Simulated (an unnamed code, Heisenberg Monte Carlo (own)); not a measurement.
**From J_ij to an ordering temperature, by hand: Cobalt**

Given the computed couplings of Cobalt, work out by hand what they imply, and check the program's own numbers.

Program: the unnamed code. Level of theory: PBE; plane-wave spin-polarised DFT, collinear, default PAW files, exchange couplings from one run's states. Results are calculated unless marked as measured.

In doubt: couplings from runs with rigid moments are approximate, which bears on exchange couplings and what follows from them; warnings of the run leave room for a lower electronic state (unnamed code), so energies may not be the lowest and differences between runs may mislead.

**1. The starting structure**

The structure is hexagonal, space group P6_3/mmc (No. 194). Conventional cell: a = 2.507 Å, b = 2.507 Å, c = 4.070 Å, α = 90.00°, β = 90.00°, γ = 120.00°. Co has 12 Co at 2.50 to 2.51 Å nearest.

**2. What the run gave**

The input, input.yaml:

```yaml
crystal:
  lattice:
    - [2.5074, 0.0, 0.0]
    - [-1.2537, 2.1714720974, 0.0]
    - [0.0, 0.0, 4.0699]
  atoms:
    - { symbol: Co, position: [0.3333333333, 0.6666666667, 0.25], spin: 1.7 }
    - { symbol: Co, position: [0.6666666667, 0.3333333333, 0.75], spin: 1.7 }
magnetization:
  spin_polarized: true
kpoints:
  mp_grid: { grid: [18, 18, 10] }
  band_path:
    path:
      - [0.0, 0.0, 0.0]
      - [0.5, 0.0, 0.0]
      - [0.3333333333, 0.3333333333, 0.0]
      - [0.0, 0.0, 0.0]
      - [0.0, 0.0, 0.5]
      - [0.5, 0.0, 0.5]
      - [0.3333333333, 0.3333333333, 0.5]
    npoints: 11
hamiltonian:
  xc: pbe
scf:
  occupations: { method: fermi_dirac, width: 0.1 }
  lower_state_search: "off"
output:
  write_bands: true
  eigenstates:
    nscf_kmesh: { grid: [22, 22, 12] }
    top_band: c34
    exchange_couplings: { magnetic: [{ species: Co }], moments: rigid }
checkpoint:
  read: ground.run
```

On the command line:

```sh
$ dft run input.yaml --threads 2 --pin off --max-ram 5120MiB --backend cpu --events-out ev --progress --plain --runs-dir out
```

Numbers of over 12 decimals in the logs are rounded to 6 here.

What it wrote:

```text
[...]
k-point 0 ↑: bands = [... 13 lower, 15.9618, 15.9618, 16.3086, 16.3086, 17.3724, 17.3724, 18.0253, 24.2940, ... 2 higher]
  k-point 1 ↑: bands = [... 13 lower, 15.9352, 15.9352, 16.3703, 16.3703, 17.3672, 17.3672, 17.6207, 24.8967, ... 2 higher]
  k-point 2 ↑: bands = [... 13 lower, 15.8639, 15.8639, 16.5210, 16.5210, 16.7655, 17.3457, 17.3457, 26.3723, ... 2 higher]
  k-point 221 ↓: bands = [... 13 lower, 16.5135, 18.0713, 18.0713, 19.3119, 19.3119, 24.4027, 24.4027, 26.0715, ... 2 higher]
[key lines of the parts left out:]
SCF converged after 2 iterations
Magnetization: 3.2348 μB (18.6174 up, 15.3826 down)
Free energy (F): -10252.327872 eV
Fermi energy:    18.239945 eV
```

Elapsed: 2.5 min, on 2 threads of Arm Neoverse V2, shared host; peak memory 0.79 GiB.

This run about the ferromagnetic state, at rigid moments, gave the couplings below. The convention is E = −Σ J_ij e_i·e_j over ordered pairs of unit vectors, so every pair counts twice and J > 0 favours parallel moments. The Co atoms that carry the moments see the same couplings, so one of them stands for all; s is +1 for neighbours whose moment is parallel in this state and −1 for opposed ones.

| distance (Å) | neighbours z | s | J (meV) |
| --- | --- | --- | --- |
| 2.50 | 6 | +1 | 14.9 |
| 2.51 | 6 | +1 | 13.8 |
| 3.54 | 6 | +1 | 1.81 |
| 4.07 | 2 | +1 | 3.5 |
| 4.34 | 12 | +1 | 1.29 |
| 4.34 | 6 | +1 | 1.53 |
| 4.78 | 12 | +1 | -0.38 |
| 5.01 | 6 | +1 | -1 |
| 5.60 | 12 | +1 | 0.216 |
| 5.95 | 12 | +1 | 0.112 |
| 6.14 | 6 | +1 | 0.346 |
| 6.27 | 6 | +1 | 0.0496 |
| 6.46 | 12 | +1 | 0.0795 |
| 6.63 | 12 | +1 | -0.233 |
| 6.63 | 12 | +1 | -0.309 |

Shells beyond 6.63 Å are left out: from this cut on the running sum stays, over the next shells, within 2.5 % of the sum out to 7.9 Å, so closeness to the program's value is partly built in; the exercise shows the formula.

**3. Mean-field temperature**

In mean field each spin sees h = 2 J₀ m along its own direction, with J₀ = Σ z s J (the 2 comes from counting each pair twice). For classical unit spins m = coth x − 1/x with x = h/k_BT, which is x/3 for small x, so order sets in at k_BT = 2 J₀/3.

| distance (Å) | z × s × J | term (meV) | running J₀ (meV) | 2 J₀/3k_B (K) |
| --- | --- | --- | --- | --- |
| 2.50 | 6 × (+1) × (14.9) | 89.4 | 89.4 | 692 |
| 2.51 | 6 × (+1) × (13.8) | 82.8 | 172 | 1332 |
| 3.54 | 6 × (+1) × (1.81) | 10.9 | 183 | 1416 |
| 4.07 | 2 × (+1) × (3.5) | 7 | 190 | 1470 |
| 4.34 | 12 × (+1) × (1.29) | 15.5 | 206 | 1590 |
| 4.34 | 6 × (+1) × (1.53) | 9.18 | 215 | 1661 |
| 4.78 | 12 × (+1) × (-0.38) | -4.56 | 210 | 1626 |
| 5.01 | 6 × (+1) × (-1) | -6 | 204 | 1580 |
| 5.60 | 12 × (+1) × (0.216) | 2.59 | 207 | 1600 |
| 5.95 | 12 × (+1) × (0.112) | 1.34 | 208 | 1610 |
| 6.14 | 6 × (+1) × (0.346) | 2.08 | 210 | 1626 |
| 6.27 | 6 × (+1) × (0.0496) | 0.298 | 210 | 1628 |
| 6.46 | 12 × (+1) × (0.0795) | 0.954 | 211 | 1636 |
| 6.63 | 12 × (+1) × (-0.233) | -2.80 | 209 | 1614 |
| 6.63 | 12 × (+1) × (-0.309) | -3.71 | 205 | 1585 |

With k_B = 0.08617 meV/K: T = 2 × 204.9 / (3 × 0.08617) = 1585 K. The program, summing all shells, gives 1598 K.

**4. Energies of other orders**

The energy of a collinear order is −Σ z s J a spin, with the signs s of that order. Summed by program over every pair out to 7.9 Å, against the free energies of self-consistent runs at a smearing of 0.1 eV (meV a magnetic atom, above «ferro ++»; q in fractions of the reciprocal vectors of the smallest cell):

| typed order | from the couplings | self-consistent | largest moment (μB) |
| --- | --- | --- | --- |
| antiferro q=(0,0,1/2) +−+− | 125 | 118 | 1.50 |

**5. What came out**

```yaml
j0_from_the_table: 205 meV
mean_field_temperature_by_hand: 1585 K
mean_field_temperature_of_the_program: 1598 K
```

The table gives J₀ = 205 meV and a mean-field temperature of 1585 K, 0.79 % from the program's value. Summed by distance, the neighbours at 2.50 Å support the order most, with 89.4 meV. The negative terms, 4 of 15, work against the order and lower J₀ by 17.1 meV together. The couplings miss the energies of the other orders by up to 6 %; leaving out the last 1 Å of pairs moves the sums by up to 0.331 meV. Fluctuations lower the estimate: 1277 K by Tyablikov, 1250 K by Monte Carlo (own code), smoothed heat-capacity peak and 1386 K by its susceptibility peak, against 1598 K in mean field.

Caveats: This exercise is set only for crystals whose listed pairs give the program's mean-field value within 4 %, so that agreement is no test of the method. Temperatures are for classical spins of fixed length. Couplings at rigid moments can miss size and sign. Moments collapsed or turned in other starts, so a Heisenberg model is a rough guide here. The cell is a database entry; whether it is the phase that this substance takes at low temperature was not checked, so the results belong to this structure alone. The program's own search for lower states was off in the run that this rests on.

[Logs and program files are shortened in this print: banners, set-up blocks, solver, clock and traceback lines can be left out without a mark of their own.]

[Logs are printed without paths, hosts, clocks, repeated set-up lines and the standing remarks that a program may print on its own settings, such as how far it seeks lower states.]

[Hosts, paths, dates, database ids (printed as entryN), source tags and the programs' standing remarks are cut or masked in the printed files.]

[Where a cell is said to come from a database of computed structures, the database is the Materials Project.]
